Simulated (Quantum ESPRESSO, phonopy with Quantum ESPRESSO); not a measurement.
# CaSe (Fm-3m): a volume series of phonon spectra, part 7 of 8

Aim: how the vibrations of CaSe shift with volume, and the expansion that follows.

What experiment has found for this phase:
- heat capacity C_P per formula unit 48.1 J/mol/K near room temperature (given in “High-Throughput Prediction of Finite-Temperature Properties using the Quasi-Harmonic Approximation”, 2016, arXiv:1603.06924)

Quantum ESPRESSO 7.5; DFT LDA, scalar-relativistic, plane waves, GBRV ultrasoft pseudopotentials.

So far. Step 13 (Self-consistent run, V/V0 0.985): The run ends at a pressure of 0.89 GPa. Step 14 (Zone-centre response): The Born charges sum to zero within 0.042 e; the rest is removed before use. Acoustic frequencies in this log differ from zero by the error of the sum rule, which ph.x does not impose.

The database entry behind the starting cell differs from later determinations by our own check (0.1 to 0.3 % short, probably kX units), so it need not match the best structure at ambient conditions.

### Step 15. Forces on a displaced cell

One atom (for the harmonic constants) or a pair of atoms (for the cubic ones) is moved by a few hundredths of an ångström; the forces on all atoms give a column of force constants. The threshold is tight because the forces are small.

System of this step: CaSe. It takes space group Imm2 (No. 44, orthorhombic). The conventional cell has a = 8.150 Å, b = 11.525 Å, c = 8.150 Å, α = 90.00°, β = 90.00°, γ = 90.00°. Nearest to Ca lie 6 Se at 2.87 to 2.90 Å. Nearest to Ca lie 6 Se at 2.88 Å. Ca has 6 Se at 2.88 Å nearest. Nearest to Se lie 6 Ca at 2.88 Å. Farther neighbours and most contacts between anions are not listed.

disp-00001.in reads:

```
 &control
    calculation='scf',
    prefix='x',
    outdir='./tmp',
    pseudo_dir='./pseudo',
    tprnfor=.true.,
    disk_io='none',
 /
 &system
    ibrav=0,
    nat=16,
    ntyp=2,
    ecutwfc=40.0,
    ecutrho=240.0,
    occupations='fixed',
    nbnd=66,
 /
 &electrons
    conv_thr=1.0d-11,
    mixing_beta=0.7,
    electron_maxstep=100,
 /
ATOMIC_SPECIES
 Ca     40.0780  Ca.upf
 Se     78.9710  Se.upf
CELL_PARAMETERS angstrom
     0.000000000    5.762708956    5.762708956
     5.762708956    0.000000000    5.762708956
     5.762708956    5.762708956    0.000000000
ATOMIC_POSITIONS crystal
 Ca     0.002454078   0.000000000   0.000000000
 Ca     0.500000000   0.000000000   0.000000000
 Ca     0.000000000   0.500000000   0.000000000
 Ca     0.500000000   0.500000000   0.000000000
 Ca     0.000000000   0.000000000   0.500000000
 Ca     0.500000000   0.000000000   0.500000000
 Ca     0.000000000   0.500000000   0.500000000
 Ca     0.500000000   0.500000000   0.500000000
 Se     0.250000000   0.250000000   0.250000000
 Se     0.750000000   0.250000000   0.250000000
 Se     0.250000000   0.750000000   0.250000000
 Se     0.750000000   0.750000000   0.250000000
 Se     0.250000000   0.250000000   0.750000000
 Se     0.750000000   0.250000000   0.750000000
 Se     0.250000000   0.750000000   0.750000000
 Se     0.750000000   0.750000000   0.750000000
K_POINTS automatic
 3 3 3 0 0 0
```

Command:

```sh
OMP_NUM_THREADS=1 mpirun -n 4 pw.x -nk 4 -in disp-00001.in > disp-00001.out
```

The program printed:

```text
[banner, memory and clock lines left out]
Program PWSCF v.7.5

     Message from routine setup:
     using ibrav=0 with symmetry is DISCOURAGED, use correct ibrav instead

     G-vector sticks info

     bravais-lattice index     =            0
     lattice parameter (alat)  =      15.4007  a.u.
     unit-cell volume          =    2582.8944 (a.u.)^3
     number of atoms/cell      =           16
     number of atomic types    =            2
     number of electrons       =       128.00
[...]
atom    1 type  1   force =    -0.00000000   -0.00303099   -0.00303099
     atom    2 type  1   force =     0.00000000    0.00071293    0.00071293
     atom    3 type  1   force =     0.00057557   -0.00001808    0.00013726
[...]
atom   15 type  2   force =     0.00001056    0.00006495    0.00006495
     atom   16 type  2   force =    -0.00000013    0.00000879    0.00000879

     Total force =     0.004988     Total SCF correction =     0.000006
     Message from routine punch:
     Nothing written, as per user request (disk_io='none')
[key lines of the parts left out:]
!    total energy              =    -947.24902451 Ry
convergence has been achieved in  12 iterations
```

Wall time 1.7 min (4 MPI ranks of Arm Neoverse V1, shared host).

### Step 16. Phonons, V/V0 0.985

This step: DFT LDA, scalar-relativistic, plane waves, GBRV ultrasoft pseudopotentials (phonopy with Quantum ESPRESSO 4.10.0 / 7.5).

Run time: 2 min. Hardware: 8 threads; 15 min of CPU time.

Phonopy, LO-TO term from ph.x's tensors. The phonon branches at the labelled points (cm⁻¹):

```csv
point,branch 1,branch 2,branch 3,branch 4,branch 5,branch 6
Γ,0,0,0,197,197,272
halfway,69,69,143,206,206,227
X,83,83,123,204,204,217
halfway,88,98,121,201,208,218
U,100,115,127,191,215,219
jump to K,100,115,127,191,215,219
halfway,79,111,135,168,211,254
Γ,0,0,0,197,197,272
halfway,86,86,116,187,187,270
L,131,131,165,169,169,266
halfway,117,118,146,179,198,243
W,107,107,135,189,216,216
halfway,92,109,119,199,209,218
X,83,83,123,204,204,217
```

The phonon branches as a text plot (rows in cm⁻¹):

```
    267 |**                      *******************
    255 |  **                   *                   **
    244 |    *                **                      *
    233 |                   **                         *
    221 |     **     *********                          *********
    210 |     *************   *****                    *** ******
    198 |*****        ****         ********           *      ****
    187 |                 *        **      ****     ** ******
    176 |                  *     **            ** *****
    164 |                   *****               ****
    153 |       **          ****               *    **
    142 |     **  *        *                 **       ***
    130 |          **     *   ***               *****    ****
    119 |    *       ****** **              *  *     ***    *****
    108 |               *  *    ***          **        ***** *
     96 |              * ** ****                            ****
     85 |  **     *******        **        **                 ***
     74 |     ****              *  **
     62 |    *                   ****    ***
     51 |
     40 | ***                      ***   **
     28 |                            *  *
     17 | *
      6 |*                            **
         Γ           X  U|K            Γ         L        W     X
```

No mode is imaginary beyond numerical noise along the path. The highest zone-centre mode (no LO–TO term) moved by +3.1 % for a volume change of -1.5 %.

The time given is that of the 2 pw.x runs on displaced cells behind this step.

### Step 17. Self-consistent run, V/V0 1.03

A tight ground state at this cell gives the energy of this member; its pressure is the stress at this cutoff, which can carry an offset from the finite basis.

This step: DFT LDA, scalar-relativistic, plane waves, GBRV ultrasoft pseudopotentials (Quantum ESPRESSO 7.5).

System of this step: CaSe. It takes space group Fm-3m (No. 225, cubic). The conventional cell has a = 5.849 Å, b = 5.849 Å, c = 5.849 Å, α = 90.00°, β = 90.00°, γ = 90.00°. Nearest to Ca lie 6 Se at 2.92 Å. Nearest to Se lie 6 Ca at 2.92 Å. Farther neighbours and most contacts between anions are not listed.

scf.in reads:

```
 &control
    calculation='scf',
    prefix='x',
    outdir='./tmp',
    pseudo_dir='./pseudo',
    tprnfor=.true.,
    tstress=.true.,
 /
 &system
    ibrav=0,
    nat=2,
    ntyp=2,
    ecutwfc=40.0,
    ecutrho=240.0,
    occupations='fixed',
    nbnd=10,
 /
 &electrons
    conv_thr=1.0d-12,
    mixing_beta=0.7,
    electron_maxstep=100,
 /
ATOMIC_SPECIES
 Ca     40.0780  Ca.upf
 Se     78.9710  Se.upf
CELL_PARAMETERS angstrom
     0.000000000    2.924581232    2.924581232
     2.924581232    0.000000000    2.924581232
     2.924581232    2.924581232    0.000000000
ATOMIC_POSITIONS crystal
 Ca     0.000000000   0.000000000   0.000000000
 Se     0.500000000   0.500000000   0.500000000
K_POINTS automatic
 6 6 6 0 0 0
```

Command:

```sh
OMP_NUM_THREADS=1 mpirun -n 8 pw.x -nk 8 -in scf.in > scf.out
```

The program printed:

```text
[banner, memory and clock lines left out]
Program PWSCF v.7.5

     Message from routine setup:
     using ibrav=0 with symmetry is DISCOURAGED, use correct ibrav instead

     G-vector sticks info

     bravais-lattice index     =            0
     lattice parameter (alat)  =       7.8159  a.u.
     unit-cell volume          =     337.6118 (a.u.)^3
     number of atoms/cell      =            2
     number of atomic types    =            2
     number of electrons       =        16.00
[...]
atom    2 type  2   force =     0.00000000    0.00000000   -0.00000000

     Total force =     0.000000     Total SCF correction =     0.000000

     Computing stress (Cartesian axis) and pressure

          total   stress  (Ry/bohr**3)                   (kbar)     P=      -16.03
  -0.00010898  -0.00000000  -0.00000000          -16.03       -0.00       -0.00
  -0.00000000  -0.00010898  -0.00000000           -0.00      -16.03       -0.00
  -0.00000000  -0.00000000  -0.00010898           -0.00       -0.00      -16.03

     XML data file, charge density, pseudopotentials, collected wavefunctions
[key lines of the parts left out:]
!    total energy              =    -118.40577666 Ry
convergence has been achieved in  13 iterations
```

Run time: 2.6 s. Hardware: 8 MPI ranks; 20 s of CPU time.

The run ends at a pressure of -1.60 GPa.

### Step 18. Born charges and dielectric tensor

In a polar crystal the Born charges and ε∞ give the long-range dipole term that a finite supercell misses. They are those of this k-mesh and were not tested on a denser one; where the gap is small they converge slowly, and the LO modes with them.

ph.in reads:

```
phonons
 &inputph
    prefix='x',
    outdir='./tmp',
    fildyn='x.dyn',
    tr2_ph=1.0d-18,
    epsil=.true.,
 /
0.000000000 0.000000000 0.000000000
```

scf.in is that of step 17.

Command:

```sh
OMP_NUM_THREADS=1 mpirun -n 8 ph.x -nk 8 -in ph.in > ph.out
```

The program printed:

```text
[banner, memory and clock lines left out]
Program PHONON v.7.5

     ./tmp/x.save/

     IMPORTANT: XC functional enforced from input :
     Exchange-correlation= PZ
                           (   1   1   0   0   0   0   0)
     Any further DFT definition will be discarded
     Please, verify this is what you really want

     G-vector sticks info

     Reading collected, re-writing distributed wavefunctions in ./tmp/

     Number and degeneracy of irreps per q-point
       N         xq(1)         xq(2)         xq(3)   N irreps
[...]
freq (    1) =      -0.237581 [THz] =      -7.924866 [cm-1]
     freq (    2) =      -0.237581 [THz] =      -7.924866 [cm-1]
     freq (    3) =      -0.237581 [THz] =      -7.924866 [cm-1]
     freq (    4) =       5.373767 [THz] =     179.249572 [cm-1]
     freq (    5) =       5.373767 [THz] =     179.249572 [cm-1]
     freq (    6) =       5.373767 [THz] =     179.249572 [cm-1]
 **************************************************************************

     Mode symmetry, O_h (m-3m)  point group:

     freq (   1-   3) =         -7.9  [cm-1]   --> T_1u G_15  G_4- I
     freq (   4-   6) =        179.2  [cm-1]   --> T_1u G_15  G_4- I
```

The job ended after 33 s (8 MPI ranks; 4.3 min of CPU time).

The Born charges sum to zero within 0.038 e; the rest is removed before use. Acoustic frequencies in this log differ from zero by the error of the sum rule, which ph.x does not impose.

### Step 19. Forces on a displaced cell

One atom (for the harmonic constants) or a pair of atoms (for the cubic ones) is moved by a few hundredths of an ångström; the forces on all atoms give a column of force constants. The threshold is tight because the forces are small.

System of this step: CaSe. It takes space group Imm2 (No. 44, orthorhombic). The conventional cell has a = 8.272 Å, b = 11.698 Å, c = 8.272 Å, α = 90.00°, β = 90.00°, γ = 90.00°. Nearest to Ca lie 6 Se at 2.91 to 2.94 Å. Ca has 6 Se at 2.92 Å nearest. Nearest to Ca lie 6 Se at 2.92 Å. Nearest to Se lie 6 Ca at 2.92 Å. Farther neighbours and most contacts between anions are not listed.

disp-00001.in: that of step 15 with these lines changed.

```diff
@@ -26,7 +26,7 @@
 CELL_PARAMETERS angstrom
-     0.000000000    5.762708956    5.762708956
-     5.762708956    0.000000000    5.762708956
-     5.762708956    5.762708956    0.000000000
+     0.000000000    5.849162463    5.849162463
+     5.849162463    0.000000000    5.849162463
+     5.849162463    5.849162463    0.000000000
 ATOMIC_POSITIONS crystal
- Ca     0.002454078   0.000000000   0.000000000
+ Ca     0.002417805   0.000000000   0.000000000
  Ca     0.500000000   0.000000000   0.000000000
```

Command:

```sh
OMP_NUM_THREADS=1 mpirun -n 4 pw.x -nk 4 -in disp-00001.in > disp-00001.out
```

The program printed:

```text
[banner, memory and clock lines left out]
Program PWSCF v.7.5

     Message from routine setup:
     using ibrav=0 with symmetry is DISCOURAGED, use correct ibrav instead

     G-vector sticks info

     bravais-lattice index     =            0
     lattice parameter (alat)  =      15.6317  a.u.
     unit-cell volume          =    2700.8947 (a.u.)^3
     number of atoms/cell      =           16
     number of atomic types    =            2
     number of electrons       =       128.00
[...]
atom    1 type  1   force =     0.00000000   -0.00259575   -0.00259575
     atom    2 type  1   force =     0.00000000    0.00067093    0.00067093
     atom    3 type  1   force =     0.00055290   -0.00001572    0.00011866
[...]
atom   15 type  2   force =     0.00000507    0.00007883    0.00007883
     atom   16 type  2   force =    -0.00000002    0.00000548    0.00000548

     Total force =     0.004292     Total SCF correction =     0.000005
     Message from routine punch:
     Nothing written, as per user request (disk_io='none')
[key lines of the parts left out:]
!    total energy              =    -947.24614471 Ry
convergence has been achieved in  12 iterations
```

The job ended after 1.9 min (4 MPI ranks).

### Step 20. Phonons, V/V0 1.03

This step: DFT LDA, scalar-relativistic, plane waves, GBRV ultrasoft pseudopotentials (phonopy with Quantum ESPRESSO 4.10.0 / 7.5).

Elapsed: 2.1 min, on 8 threads.

No mode is imaginary beyond numerical noise along the path. The highest zone-centre mode (no LO–TO term) moved by -6.1 % for a volume change of +3.0 %.

The time given is that of the 2 pw.x runs on displaced cells behind this step.

### Step 21. Ground state at this cell, V/V0 0.97

A tight ground state at this cell gives the energy of this member; its pressure is the stress at this cutoff, which can carry an offset from the finite basis.

This step: DFT LDA, scalar-relativistic, plane waves, GBRV ultrasoft pseudopotentials (Quantum ESPRESSO 7.5).

System of this step: CaSe. It takes space group Fm-3m (No. 225, cubic). The conventional cell has a = 5.733 Å, b = 5.733 Å, c = 5.733 Å, α = 90.00°, β = 90.00°, γ = 90.00°. Ca has 6 Se at 2.87 Å nearest. Nearest to Se lie 6 Ca at 2.87 Å. Farther neighbours and most contacts between anions are not listed.

scf.in: that of step 18 with these lines changed.

```diff
@@ -26,5 +26,5 @@
 CELL_PARAMETERS angstrom
-     0.000000000    2.924581232    2.924581232
-     2.924581232    0.000000000    2.924581232
-     2.924581232    2.924581232    0.000000000
+     0.000000000    2.866653434    2.866653434
+     2.866653434    0.000000000    2.866653434
+     2.866653434    2.866653434    0.000000000
 ATOMIC_POSITIONS crystal
```

Command:

```sh
OMP_NUM_THREADS=1 mpirun -n 8 pw.x -nk 8 -in scf.in > scf.out
```

The program printed:

```text
[banner, memory and clock lines left out]
Program PWSCF v.7.5

     Message from routine setup:
     using ibrav=0 with symmetry is DISCOURAGED, use correct ibrav instead

     G-vector sticks info

     bravais-lattice index     =            0
     lattice parameter (alat)  =       7.6611  a.u.
     unit-cell volume          =     317.9451 (a.u.)^3
     number of atoms/cell      =            2
     number of atomic types    =            2
     number of electrons       =        16.00
[...]
atom    2 type  2   force =    -0.00000000    0.00000000   -0.00000000

     Total force =     0.000000     Total SCF correction =     0.000000

     Computing stress (Cartesian axis) and pressure

          total   stress  (Ry/bohr**3)                   (kbar)     P=       18.62
   0.00012656   0.00000000   0.00000000           18.62        0.00        0.00
   0.00000000   0.00012656   0.00000000            0.00       18.62        0.00
   0.00000000   0.00000000   0.00012656            0.00        0.00       18.62

     XML data file, charge density, pseudopotentials, collected wavefunctions
[key lines of the parts left out:]
!    total energy              =    -118.40566869 Ry
convergence has been achieved in  13 iterations
```

The job ended after 2.5 s (8 MPI ranks; 19 s of CPU time).

The run ends at a pressure of 1.86 GPa.

### Step 22. Born charges and dielectric tensor

In a polar crystal the Born charges and ε∞ give the long-range dipole term that a finite supercell misses. They are those of this k-mesh and were not tested on a denser one; where the gap is small they converge slowly, and the LO modes with them.

ph.in is that of step 18.

scf.in is that of step 21.

Command:

```sh
OMP_NUM_THREADS=1 mpirun -n 8 ph.x -nk 8 -in ph.in > ph.out
```

The program printed:

```text
[banner, memory and clock lines left out]
Program PHONON v.7.5

     ./tmp/x.save/

     IMPORTANT: XC functional enforced from input :
     Exchange-correlation= PZ
                           (   1   1   0   0   0   0   0)
     Any further DFT definition will be discarded
     Please, verify this is what you really want

     G-vector sticks info

     Reading collected, re-writing distributed wavefunctions in ./tmp/

     Number and degeneracy of irreps per q-point
       N         xq(1)         xq(2)         xq(3)   N irreps
[...]
freq (    1) =      -0.201751 [THz] =      -6.729674 [cm-1]
     freq (    2) =      -0.201751 [THz] =      -6.729674 [cm-1]
     freq (    3) =      -0.201751 [THz] =      -6.729674 [cm-1]
     freq (    4) =       6.094418 [THz] =     203.287904 [cm-1]
     freq (    5) =       6.094418 [THz] =     203.287904 [cm-1]
     freq (    6) =       6.094418 [THz] =     203.287904 [cm-1]
 **************************************************************************

     Mode symmetry, O_h (m-3m)  point group:

     freq (   1-   3) =         -6.7  [cm-1]   --> T_1u G_15  G_4- I
     freq (   4-   6) =        203.3  [cm-1]   --> T_1u G_15  G_4- I
```

Elapsed: 32 s, on 8 MPI ranks; 4.2 min of CPU time.

ε∞:

```
6.37 0.00 0.00
0.00 6.37 0.00
0.00 0.00 6.37
```

The Born charges sum to zero within 0.044 e; the rest is removed before use. Acoustic frequencies in this log differ from zero by the error of the sum rule, which ph.x does not impose.

### Step 23. A displaced supercell

One atom (for the harmonic constants) or a pair of atoms (for the cubic ones) is moved by a few hundredths of an ångström; the forces on all atoms give a column of force constants. The threshold is tight because the forces are small.

System of this step: CaSe. It takes space group Imm2 (No. 44, orthorhombic). Conventional cell: a = 8.108 Å, b = 11.467 Å, c = 8.108 Å, α = 90.00°, β = 90.00°, γ = 90.00°. Nearest to Ca lie 6 Se at 2.85 to 2.88 Å. Ca has 6 Se at 2.87 Å nearest. Nearest to Ca lie 6 Se at 2.87 Å. Se has 6 Ca at 2.87 Å nearest. Farther neighbours and most contacts between anions are not listed.

disp-00001.in: that of step 19 with these lines changed.

```diff
@@ -26,7 +26,7 @@
 CELL_PARAMETERS angstrom
-     0.000000000    5.849162463    5.849162463
-     5.849162463    0.000000000    5.849162463
-     5.849162463    5.849162463    0.000000000
+     0.000000000    5.733306868    5.733306868
+     5.733306868    0.000000000    5.733306868
+     5.733306868    5.733306868    0.000000000
 ATOMIC_POSITIONS crystal
- Ca     0.002417805   0.000000000   0.000000000
+ Ca     0.002466663   0.000000000   0.000000000
  Ca     0.500000000   0.000000000   0.000000000
```

Command:

```sh
OMP_NUM_THREADS=1 mpirun -n 4 pw.x -nk 4 -in disp-00001.in > disp-00001.out
```

The program printed:

```text
[banner, memory and clock lines left out]
Program PWSCF v.7.5

     Message from routine setup:
     using ibrav=0 with symmetry is DISCOURAGED, use correct ibrav instead

     G-vector sticks info

     bravais-lattice index     =            0
     lattice parameter (alat)  =      15.3221  a.u.
     unit-cell volume          =    2543.5610 (a.u.)^3
     number of atoms/cell      =           16
     number of atomic types    =            2
     number of electrons       =       128.00
[...]
atom    1 type  1   force =    -0.00000000   -0.00319015   -0.00319015
     atom    2 type  1   force =     0.00000000    0.00072785    0.00072785
     atom    3 type  1   force =     0.00058363   -0.00001881    0.00014412
[...]
atom   15 type  2   force =     0.00000969    0.00005941    0.00005941
     atom   16 type  2   force =     0.00000008    0.00000999    0.00000999

     Total force =     0.005246     Total SCF correction =     0.000003
     Message from routine punch:
     Nothing written, as per user request (disk_io='none')
[key lines of the parts left out:]
!    total energy              =    -947.24523764 Ry
convergence has been achieved in  13 iterations
```

Wall time 1.9 min (4 MPI ranks); 7.4 min of CPU time.

[end of part 7 of 8]

[Logs are printed without paths, hosts, clocks, repeated set-up lines and the standing remarks that a program may print on its own settings, such as how far it seeks lower states.]

[Hosts, paths, dates, database ids (printed as entryN), source tags and the programs' standing remarks are cut or masked in the printed files.]

[A step with changed settings may run another functional than the one named; its input shows which.]

[Of the runs on displaced cells, only some may be shown.]
